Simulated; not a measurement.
The crystal is MgF2 (Sellaite).

The structure is tetragonal, space group P4_2/mnm (No. 136). Conventional cell: a = 4.625 Å, b = 4.625 Å, c = 3.052 Å, α = 90.00°, β = 90.00°, γ = 90.00°. Mg has 6 F at 1.98 to 2.00 Å nearest. F has 3 Mg at 1.98 to 2.00 Å nearest. Farther neighbours and most contacts between anions are not listed.

```cif
data_structure
_symmetry_space_group_name_H-M 'P 1'
_symmetry_Int_Tables_number 1
_cell_length_a 4.6250
_cell_length_b 4.6250
_cell_length_c 3.0520
_cell_angle_alpha 90.000
_cell_angle_beta 90.000
_cell_angle_gamma 90.000
_cell_volume 65.28
loop_
_atom_site_label
_atom_site_type_symbol
_atom_site_fract_x
_atom_site_fract_y
_atom_site_fract_z
_atom_site_occupancy
Mg1 Mg 0.00000 0.00000 0.00000 1
Mg2 Mg 0.50000 0.50000 0.50000 1
F3 F 0.30300 0.30300 0.00000 1
F4 F 0.19700 0.80300 0.50000 1
F5 F 0.69700 0.69700 0.00000 1
F6 F 0.80300 0.19700 0.50000 1
```

The cell and positions come from the Crystallography Open Database and are kept as given unless a step says otherwise. PAW set soft_2, made with PBE.

Gaps computed with an electronic-structure code without a self-energy: LDA 6.79 eV, PBE 7.13 eV, r2SCAN 8.05 eV, HSE06 9.45 eV, PBE0 10.21 eV and DDH-PBE0 13.31 eV.

Question: What gap should G0W0 on PBE give (4×4×6 mesh, 419 empty bands, screening to 200 eV, default PAW files)?

About 11.44 eV: on its mesh the run moves the gap from 7.13 eV by +4.30 eV. Among the scalar-relativistic levels given, PBE0 is nearest (−1.23 eV). Bands and cutoff are finite, so the gap is not at the basis limit. The miss can reach some tenths of an eV and take either sign; the mesh is an error of its own.

Measured cost of this study's runs, whether or not they are used above (MgF2, 6 atoms), all on 1 × NVIDIA H100 80GB HBM3 (shared by up to 6 runs) with 3 threads of AMD EPYC 7R13 (Zen 3), shared host:

| run | level | k-mesh | cutoff | empty bands | screening cutoff | frequencies | wall time |
| --- | --- | --- | --- | --- | --- | --- | --- |
| SCF and bands | PBE | 6×6×8 | 420 eV | – | – | – | 16 s |
| G0W0 | PBE | 4×4×6 | 420 eV | 419 | 200 eV | contour deformation | 42 s |
| SCF and bands | HSE06 | 4×4×6 | 420 eV | – | – | – | 31 s |
| SCF and bands | r2SCAN | 6×6×8 | 500 eV | – | – | – | 14 s |
| SCF and bands | PBE0 | 4×4×6 | 420 eV | – | – | – | 45 s |
| SCF and bands | LDA | 6×6×8 | 420 eV | – | – | – | 11 s |
| SCF and bands | dielectric-dependent PBE0 | 4×4×6 | 420 eV | – | – | – | 58 s |

[Paths, hosts, dates, memory and timing lines, banners, echoed tables and standing remarks are left out of the program output.]

[Logs are printed without paths, hosts, clocks, repeated set-up lines and the standing remarks that a program may print on its own settings, such as how far it seeks lower states.]

[Runs of the session that timed out or met a known fault of the program may be left out.]

[Cells called generated may have been cut or substituted from an entry of the Crystallography Open Database or the Materials Project.]

[Hosts, paths, dates, database ids (printed as entryN), source tags and the programs' standing remarks are cut or masked in the printed files.]
